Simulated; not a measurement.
# Sb_N (0) in a 72-atom cell of AlN (P6_3mc)

Aim: the structure, spin and electronic states of Sb_N in AlN (P6_3mc) with charge 0. The model is a cell of 72 host atoms with 1 N taken out and 1 Sb put in.

Main program and level: unnamed code; plane-wave PAW DFT, r2SCAN; relaxation and single points of a defect supercell.

### 1. The starting structure

The cell holds 72 atoms: 36 Al, 35 N and 1 Sb. Cell: a = 9.320 Å, b = 9.320 Å, c = 9.956 Å, α = 90.0°, β = 90.0°, γ = 120.0°. It derives from AlN (space group P6_3mc). Nearest the centre at fractional (0.556, 0.444, 0.440): Sb35 at 0.00 Å, Al26 at 1.89 Å, Al58 at 1.89 Å, Al34 at 1.89 Å, Al33 at 1.90 Å, N28 at 3.07 Å, N32 at 3.07 Å, N60 at 3.07 Å.

Structure file:

```xyz
72
Lattice="9.3196 0.0000 0.0000 -4.6598 8.0710 0.0000 0.0000 0.0000 9.9565" Properties=species:S:1:pos:R:3 pbc="T T T"
Al    1.5533    0.8968    2.4852
Al    0.0000    1.7936    4.9743
N     1.5533    0.8968    4.3848
N     0.0000    1.7936    1.8957
Al    1.5533    0.8968    7.4634
Al    0.0000    1.7936    9.9525
N     1.5533    0.8968    9.3631
N     0.0000    1.7936    6.8739
Al    0.0000    3.5871    2.4852
Al   -1.5533    4.4839    4.9743
N     0.0000    3.5871    4.3848
N    -1.5533    4.4839    1.8957
Al    0.0000    3.5871    7.4634
Al   -1.5533    4.4839    9.9525
N     0.0000    3.5871    9.3631
N    -1.5533    4.4839    6.8739
Al   -1.5533    6.2774    2.4852
Al   -3.1065    7.1742    4.9743
N    -1.5533    6.2774    4.3848
N    -3.1065    7.1742    1.8957
Al   -1.5533    6.2774    7.4634
Al   -3.1065    7.1742    9.9525
N    -1.5533    6.2774    9.3631
N    -3.1065    7.1742    6.8739
Al    4.6598    0.8968    2.4852
Al    3.1065    1.7936    4.9743
N     4.6598    0.8968    4.3848
N     3.1065    1.7936    1.8957
Al    4.6598    0.8968    7.4634
Al    3.1065    1.7936    9.9525
N     4.6598    0.8968    9.3631
N     3.1065    1.7936    6.8739
Al    3.1065    3.5871    2.4852
Al    1.5533    4.4839    4.9743
Sb    3.1065    3.5871    4.3848
N     1.5533    4.4839    1.8957
Al    3.1065    3.5871    7.4634
Al    1.5533    4.4839    9.9525
N     3.1065    3.5871    9.3631
N     1.5533    4.4839    6.8739
Al    1.5533    6.2774    2.4852
Al    0.0000    7.1742    4.9743
N     1.5533    6.2774    4.3848
N     0.0000    7.1742    1.8957
Al    1.5533    6.2774    7.4634
Al    0.0000    7.1742    9.9525
N     1.5533    6.2774    9.3631
N     0.0000    7.1742    6.8739
Al    7.7663    0.8968    2.4852
Al    6.2130    1.7936    4.9743
N     7.7663    0.8968    4.3848
N     6.2130    1.7936    1.8957
Al    7.7663    0.8968    7.4634
Al    6.2130    1.7936    9.9525
N     7.7663    0.8968    9.3631
N     6.2130    1.7936    6.8739
Al    6.2130    3.5871    2.4852
Al    4.6598    4.4839    4.9743
N     6.2130    3.5871    4.3848
N     4.6598    4.4839    1.8957
Al    6.2130    3.5871    7.4634
Al    4.6598    4.4839    9.9525
N     6.2130    3.5871    9.3631
N     4.6598    4.4839    6.8739
Al    4.6598    6.2774    2.4852
Al    3.1065    7.1742    4.9743
N     4.6598    6.2774    4.3848
N     3.1065    7.1742    1.8957
Al    4.6598    6.2774    7.4634
Al    3.1065    7.1742    9.9525
N     4.6598    6.2774    9.3631
N     3.1065    7.1742    6.8739
```

Screening for the image-charge correction: ε∞ = (4.49, 4.49, 4.72), ε0 = (8.15, 8.15, 9.65), computed on the host (DFPT, PBEsol, on the r2SCAN cell), and a cell off the functional's own equilibrium shifts the ionic part.

The cell's shortest repeat is 9.3 Å.

### 2. Geometry, r2SCAN

Each atom starts 0.05 Å or so off its site in a random direction: a symmetric start keeps its symmetry, and would miss off-centre moves and Jahn–Teller distortions. Forces are taken at one point at (¼, ¼, ¼).

The input, q0.relax/input.yaml:

```yaml
crystal:
  lattice:
    - [3.10652185, 3.0e-08, 0.0]
    - [-1.55326095, 2.69032682, 0.0]
    - [0.0, 0.0, 4.97823886]
  atoms:
    - { symbol: Al, position: [0.66666667, 0.33333333, 0.49920333] }
    - { symbol: Al, position: [0.33333333, 0.66666667, 0.99920333] }
    - { symbol: "N", position: [0.66666667, 0.33333333, 0.88079667] }
    - { symbol: "N", position: [0.33333333, 0.66666667, 0.38079667] }
  supercell: [3, 3, 2]
  defects: [{ substitution: { at: 34, symbol: Sb } }]
basis:
  ecutwfc: 500
  xc_grid: 2
hamiltonian:
  xc: r2scan
  pseudopotentials: { kind: paw, paw: { folder: soft_1 } }
kpoints:
  mp_grid: { grid: [1, 1, 1], shift: [0.25, 0.25, 0.25] }
scf:
  occupations: { method: fixed }
  max_iter: 60
output:
  forces: true
  charged_corrections: { epsilon: [4.49, 4.49, 4.72], static_epsilon: [8.15, 8.15, 9.65] }
relax:
  f_tol: 0.02
  max_steps: 80
  random_displacement: { amplitude: 0.05, seed: 8186 }
checkpoint:
  write: "../q0.relax.run"
  compress: false
  write_wavefunctions: true
  write_every: 100000
```

Launch:

```
$ dft run input.yaml --threads 4 --pin off --max-ram 7536MiB --backend cpu --events-out ev --progress --plain --runs-dir out
```

Numbers of over 12 decimals in the logs are rounded to 6 here.

What it wrote:

```text
[... repeated set-up lines and file paths are left out, and long positions are rounded to six places ...]
Engine: dft, aarch64-unknown-linux-gnu
Pseudopotentials: kind: paw
Pseudopotential: Al, paw, valence charge 3, recommended cutoff 500 eV (meta_gga), soft_1/Al.paw
Pseudopotential: N, paw, valence charge 5, recommended cutoff 500 eV (meta_gga), soft_1/N.paw
Pseudopotential: Sb, paw, valence charge 15, recommended cutoff 500 eV (meta_gga), soft_1/Sb.paw
Functional definition: r2SCAN
  parameter k0 = 0.174
  parameter k1 = 0.065
  parameter a1 = 4.9479
  exchange = r2scan_x(k0 = k0, k1 = k1, a1 = a1)
  correlation = r2scan_c
Crystal: 72 atoms, lattice volume = 748.907 Å³
Basis set: ecut = 500 eV, 18913 PW (Γ), exchange–correlation on 144×144×150 points (8 copies of the dense FFT grid, shifted against one another)
Bands: 221, of which v1, the nominal top of the filled ones, is band 149 counted from 1 (148 counted from 0)
Symmetry: 1 space group operations
k-points: 1
Non-local potential: Al, projectors of the file, l = 0: 2, l = 1: 2, l = 2: 1
Non-local potential: N, projectors of the file, l = 0: 2, l = 1: 2, l = 2: 1
Non-local potential: Sb, projectors of the file, l = 0: 2, l = 1: 2, l = 2: 2, l = 3: 1
PAW form: soft (Blöchl's): semilocal exchange-correlation on the pseudo side does not see the compensation charge
PAW frozen core: Al, regenerated for the run's functional (the file was generated under x = pbe(κ = 0.804, μ = 0.219515), c = pbe(β = 0.066725))
PAW frozen core: N, regenerated for the run's functional (the file was generated under x = pbe(κ = 0.804, μ = 0.219515), c = pbe(β = 0.066725))
PAW frozen core: Sb, regenerated for the run's functional (the file was generated under x = pbe(κ = 0.804, μ = 0.219515), c = pbe(β = 0.066725))
PAW one-centre angular grid: Al, 302 points (default); XC on 160 Gauss nodes
PAW one-centre angular grid: N, 302 points (default); XC on 160 Gauss nodes
PAW one-centre angular grid: Sb, 590 points (default); XC on 160 Gauss nodes
Initial density: superposition of atomic densities (chi_scale 0.1, normalization cell, long waves kept (reshape's long-wave potential 0.47 eV rms))
Initial wavefunctions: pseudopotential atomic-orbital guess
Functional: x = r2scan, c = r2scan; τ floored in thin density (d = 2e-4 eV/Å³)
SCF iter   1: F=—  HF=-39550.883331 eV  |F-HF|=—  |Δ(HF+E_count)|=         —  Δρ=1.31e-1  dr2=1.61e2  dr2_τ=1.85e1  ethr=3.10e-3  ⟨swp⟩=5.0  Hψ=722  notcnv=0  defer=70
preconditioner: auto → Resta (q_TF=auto, 2.340 Å⁻¹)  ε∞=3.3  [insulator: Δε(μ)=5.428 eV  Ē_g=15.118 eV  n_scr=162 (ndim 8)  ℏωp=23.0 eV  f_vac=0.000  ε∞_Penn≈3.3]
SCF iter   2: F=—  HF=-39512.136153 eV  |F-HF|=—  |Δ(HF+E_count)|=    3.87e1  Δρ=4.72e-2  dr2=1.40e1  dr2_τ=3.43e0  ethr=3.10e-3  ⟨swp⟩=4.0  Hψ=478  notcnv=0  defer=70
SCF iter   3: F=—  HF=-39515.045503 eV  |F-HF|=—  |Δ(HF+E_count)|=    2.91e0  Δρ=2.33e-2  dr2=3.08e0  dr2_τ=1.62e-1  ethr=3.10e-3  ⟨swp⟩=3.0  Hψ=505  notcnv=0  defer=68
SCF iter   4: F=—  HF=-39515.203177 eV  |F-HF|=—  |Δ(HF+E_count)|=   1.58e-1  Δρ=2.85e-3  dr2=3.92e-2  dr2_τ=5.72e-3  ethr=1.03e-3  ⟨swp⟩=4.0  Hψ=386  notcnv=0  defer=69
SCF iter   5: F=—  HF=-39515.207260 eV  |F-HF|=—  |Δ(HF+E_count)|=   4.08e-3  Δρ=8.75e-4  dr2=5.53e-3  dr2_τ=7.30e-4  ethr=1.32e-5  ⟨swp⟩=3.0  Hψ=308  notcnv=0  defer=70
SCF iter   6: F=—  HF=-39515.206203 eV  |F-HF|=—  |Δ(HF+E_count)|=   1.06e-3  Δρ=2.86e-4  dr2=5.96e-4  dr2_τ=7.68e-5  ethr=1.85e-6  ⟨swp⟩=2.0  Hψ=372  notcnv=0  defer=70
SCF iter   7: F=—  HF=-39515.206233 eV  |F-HF|=—  |Δ(HF+E_count)|=   3.08e-5  Δρ=7.11e-5  dr2=3.20e-5  dr2_τ=4.15e-6  ethr=2.00e-7  ⟨swp⟩=2.0  Hψ=304  notcnv=0  defer=70
SCF iter   8: F=-39515.206234 eV  HF=-39515.206234 eV  |F-HF|=1.46e-7  |Δ(HF+E_count)|=   2.80e-7  Δρ=1.79e-5  dr2=1.66e-6  dr2_τ=1.57e-7  ethr=3.36e-9  ⟨swp⟩=4.0  Hψ=667  notcnv=0
SCF 1 converged in 8 iterations: F = -39515.206234 eV  dr2 = 1.66e-6
  greatest PAW one-centre occupation: 0.996 electrons in one spin orbital (limit 2), on the Sb atom at site 34 (counted from 0), in its partial waves of l = 2
relax step   1: F+E_penalty+E_count = -39515.20623370 eV  Δ(F+E_penalty+E_count) = +0.000e0 eV  max|allowed force component| = 2.001e1 eV/Å  Δτ_max = 0.0000 Å  (8 SCF iters, dr2 threshold 1.00e-5 eV, accepted)
[... the SCF cycles and remarks between the steps are left out from here to the last step ...]
relax step   2: F+E_penalty+E_count = -39525.62557293 eV  Δ(F+E_penalty+E_count) = -1.042e1 eV  max|allowed force component| = 7.474e0 eV/Å  Δτ_max = 0.1983 Å  (5 SCF iters, dr2 threshold 1.00e-4 eV, accepted)
relax step   3: F+E_penalty+E_count = -39530.16778561 eV  Δ(F+E_penalty+E_count) = -4.542e0 eV  max|allowed force component| = 2.253e0 eV/Å  Δτ_max = 0.1984 Å  (6 SCF iters, dr2 threshold 1.00e-4 eV, accepted)
relax step   4: F+E_penalty+E_count = -39530.83471910 eV  Δ(F+E_penalty+E_count) = -6.669e-1 eV  max|allowed force component| = 7.375e-1 eV/Å  Δτ_max = 0.2000 Å  (5 SCF iters, dr2 threshold 1.00e-4 eV, accepted)
relax step   5: F+E_penalty+E_count = -39530.89126429 eV  Δ(F+E_penalty+E_count) = -5.655e-2 eV  max|allowed force component| = 1.295e-1 eV/Å  Δτ_max = 0.0659 Å  (5 SCF iters, dr2 threshold 4.94e-5 eV, accepted)
relax step   6: F+E_penalty+E_count = -39530.89163456 eV  Δ(F+E_penalty+E_count) = -3.703e-4 eV  max|allowed force component| = 1.109e-1 eV/Å  Δτ_max = 0.0123 Å  (6 SCF iters, dr2 threshold 1.05e-6 eV, accepted)
relax step   7: F+E_penalty+E_count = -39530.89421849 eV  Δ(F+E_penalty+E_count) = -2.584e-3 eV  max|allowed force component| = 1.909e-2 eV/Å  Δτ_max = 0.0052 Å  (5 SCF iters, dr2 threshold 7.68e-7 eV, accepted)
iter 1 solved again at ethr=9.92e-11 eV; its pass at ethr=3.10e-3 eV (dr2=2.96e-7 eV) is discarded
SCF iter   1: F=—  HF=-39530.894219 eV  |F-HF|=—  |Δ(HF+E_count)|=         —  Δρ=6.10e-6  dr2=2.96e-7  dr2_τ=3.43e-8  ethr=9.92e-11  ⟨swp⟩=1.0  Hψ=509  notcnv=0  defer=64
SCF iter   2: F=-39530.894219 eV  HF=-39530.894219 eV  |F-HF|=1.27e-8  |Δ(HF+E_count)|=   1.04e-8  Δρ=3.44e-6  dr2=8.67e-8  dr2_τ=3.40e-9  ethr=3.36e-11  ⟨swp⟩=2.0  Hψ=615  notcnv=0
SCF 8 converged in 2 iterations: F = -39530.894219 eV  dr2 = 8.67e-8
relax step   8: F+E_penalty+E_count = -39530.89421855 eV  Δ(F+E_penalty+E_count) = -5.976e-8 eV  max|allowed force component| = 1.911e-2 eV/Å  Δτ_max = 0.0000 Å  (2 SCF iters, accepted)
NSCF: frozen V_eff on 1 k-points
the band table was solved once a step of the walk had ended and its energy, with any forces and stress, was formed, with the checks that follow a solve (1191 applications of the Hamiltonian). They found nothing against the state; [...]
iter 1 solved again at ethr=2.91e-11 eV; its pass at ethr=3.10e-3 eV (dr2=8.68e-8 eV) is discarded
SCF iter   1: F=—  HF=-39530.894219 eV  |F-HF|=—  |Δ(HF+E_count)|=         —  Δρ=3.44e-6  dr2=8.67e-8  dr2_τ=3.39e-9  ethr=2.91e-11  ⟨swp⟩=1.0  Hψ=617  notcnv=0
SCF iter   2: F=-39530.894219 eV  HF=-39530.894219 eV  |F-HF|=8.66e-9  |Δ(HF+E_count)|=   1.31e-8  Δρ=2.18e-6  dr2=3.28e-8  dr2_τ=7.37e-10  ethr=2.91e-11  ⟨swp⟩=3.0  Hψ=523  notcnv=0
SCF 9 converged in 2 iterations: F = -39530.894219 eV  dr2 = 3.28e-8
NSCF: frozen V_eff on 1 k-points
the band table was solved once a step of the walk had ended and its energy, with any forces and stress, was formed, with the checks that follow a solve (793 applications of the Hamiltonian). They found nothing against the state; [...]
SCF converged after 2 iterations
Free energy (F): -39530.894219 eV
Harris-Foulkes:  -39530.894219 eV  (|F-HF|=8.66e-9)
Internal energy: -39530.894219 eV  (E = F + TS)
E sigma→0 (E₀):  -39530.894219 eV
Fermi energy:    8.890994 eV
--- Per-component energies (eV) ---
  E_band       = 344.019065
  E_kinetic    = 5751.086998
  E_local      = -9045.563576  (includes V_loc(G=0)·N_el)
  E_nonlocal   = 1937.718210
  E_hartree    = 3496.476001
  E_xc         = -3510.801267
  E_vxc        = -4272.612697  (∫ρ·V_xc dr)
  E_paw        = -26225.006211  (= ΣΔE_a)
  E_vpaw       = -1247.161868  (= ΣTr[D̂ρ^β])
  E_aug_tail   = 0.000312  (compensation charges beyond the density's cutoff)
  E_vtau       = 227.600197  (kinetic-family band-sum trace: ∫τ·v_τ [+ j·A + Jᵃ·Aᵃ] dr)
  E_ewald      = -11932.112083
  E_core_change = -2.692603  (= ΣΔE_core)
  E_smearing   = -0.000000  (= −TS)
  E_closure    = 0.000000  (closes the sum)
  Σ components = -39530.894219   (vs F -39530.894219, Δ=0.00e0)
--- Forces (eV/Å), atoms counted from 1 ---
  atom   1  Al    -0.00186069     0.00010333    -0.00306174
  atom   2  Al    -0.00054185    -0.00120113     0.00198160
  [... 23 atoms left out ...]
  atom  26  Al     0.00096658    -0.00111543     0.00735822
  [... 1 atom left out ...]
  atom  28  N     -0.00002179     0.00069583    -0.00140964
  [... 3 atoms left out ...]
  atom  32  N     -0.00118611    -0.00423459    -0.00773250
  atom  33  Al     0.00086619     0.00039529     0.00183236
  atom  34  Al     0.00031344    -0.00012952     0.00538935
  atom  35  Sb    -0.00112960     0.00178850     0.00441097
  [... 4 atoms left out ...]
  atom  40  N     -0.00419958     0.00234613    -0.00577219
  [... 17 atoms left out ...]
  atom  58  Al     0.00047878     0.00012263     0.00724140
  [... 1 atom left out ...]
  atom  60  N     -0.00185978     0.00083054    -0.00014944
  [... 3 atoms left out ...]
  atom  64  N      0.00268120     0.00242045    -0.00811479
  [... 8 atoms left out ...]
  max |Σ_I F_I| component: 1.08e-2 eV/Å
--- Band table (eV) ---
  k-point 0: bands = ["-18.2968", "-18.2939", "-18.2868", "-18.2184", [... 213 left out ...] "18.2292", "18.2908", "18.4453", "18.5583"]
--- Relaxed structure (8 steps of the walk, 8 accepted, 0 SCFs on fresh bases) ---
  F+E_penalty+E_count = -39530.89421855 eV   max|allowed force component| = 1.911e-2 eV/Å
  atoms:
    - { symbol: Al, position: [0.224515, 0.111359, 0.250220] }
    - { symbol: Al, position: [0.111526, 0.222151, 0.499941] }
    [... 23 atoms left out ...]
    - { symbol: Al, position: [0.422459, 0.178840, 0.518570] }
    [... 1 atom left out ...]
    - { symbol: N, position: [0.438583, 0.210358, 0.174251] }
    [... 3 atoms left out ...]
    - { symbol: N, position: [0.439469, 0.212216, 0.705230] }
    - { symbol: Al, position: [0.555252, 0.443838, 0.184693] }
    - { symbol: Al, position: [0.422672, 0.576407, 0.518540] }
    - { symbol: Sb, position: [0.555087, 0.443909, 0.425443] }
    [... 4 atoms left out ...]
    - { symbol: N, position: [0.439614, 0.559375, 0.705104] }
    [... 17 atoms left out ...]
    - { symbol: Al, position: [0.820205, 0.576622, 0.518527] }
    [... 1 atom left out ...]
    - { symbol: N, position: [0.788712, 0.560446, 0.174242] }
    [... 3 atoms left out ...]
    - { symbol: N, position: [0.786851, 0.559634, 0.705200] }
    [... 8 atoms left out ...]
```

It took 99 s on 4 threads of Arm Neoverse V2, shared host; peak memory 1.7 GiB; 6.2 min of CPU time.

Step by step:

```csv
step,energy less that of the first step (eV),largest force component (eV/Å)
1,0.0000,20.0085
2,-10.4193,7.4742
3,-14.9616,2.2528
4,-15.6285,0.7375
5,-15.6850,0.1295
6,-15.6854,0.1109
7,-15.6880,0.0191
8,-15.6880,0.0191
```

The atoms that moved most (Å, from the sites as typed, ahead of the random displacement, the mean shift of all atoms taken out):

```csv
atom,dx,dy,dz,length
Al33,0.002,-0.001,-0.653,0.653
Al26,-0.001,-0.346,0.182,0.391
Al58,0.299,0.174,0.181,0.391
Al34,-0.298,0.172,0.182,0.389
N60,0.081,0.043,-0.168,0.191
N28,0.002,-0.092,-0.168,0.191
N36,-0.073,0.043,-0.166,0.187
N32,0.002,-0.077,0.141,0.160
```

The largest force component ends at 0.0191 eV/Å, within the tolerance of 0.02 eV/Å. The energy fell by 15.69 eV, counted from the randomly displaced start.

Neighbours of Sb35 at the end:

```csv
atom,distance (Å)
Al34,2.330
Al26,2.332
Al58,2.332
Al33,2.397
N36,3.127
N28,3.132
N60,3.132
Al37,3.176
N27,3.181
N59,3.181
N3,3.181
N67,3.182
N11,3.185
N43,3.185
```

(Continued in part 2 of 2.)

[Logs are printed without paths, hosts, clocks, repeated set-up lines and the standing remarks that a program may print on its own settings, such as how far it seeks lower states.]

[Hosts, paths, dates, database ids (printed as entryN), source tags and the programs' standing remarks are cut or masked in the printed files.]

[A defect's name tells the site on which it was built; relaxed atoms can leave that site.]

[For some hosts the program warned that the k-mesh of the response run may be too coarse for force constants and the static dielectric constant; such warnings are not shown here.]
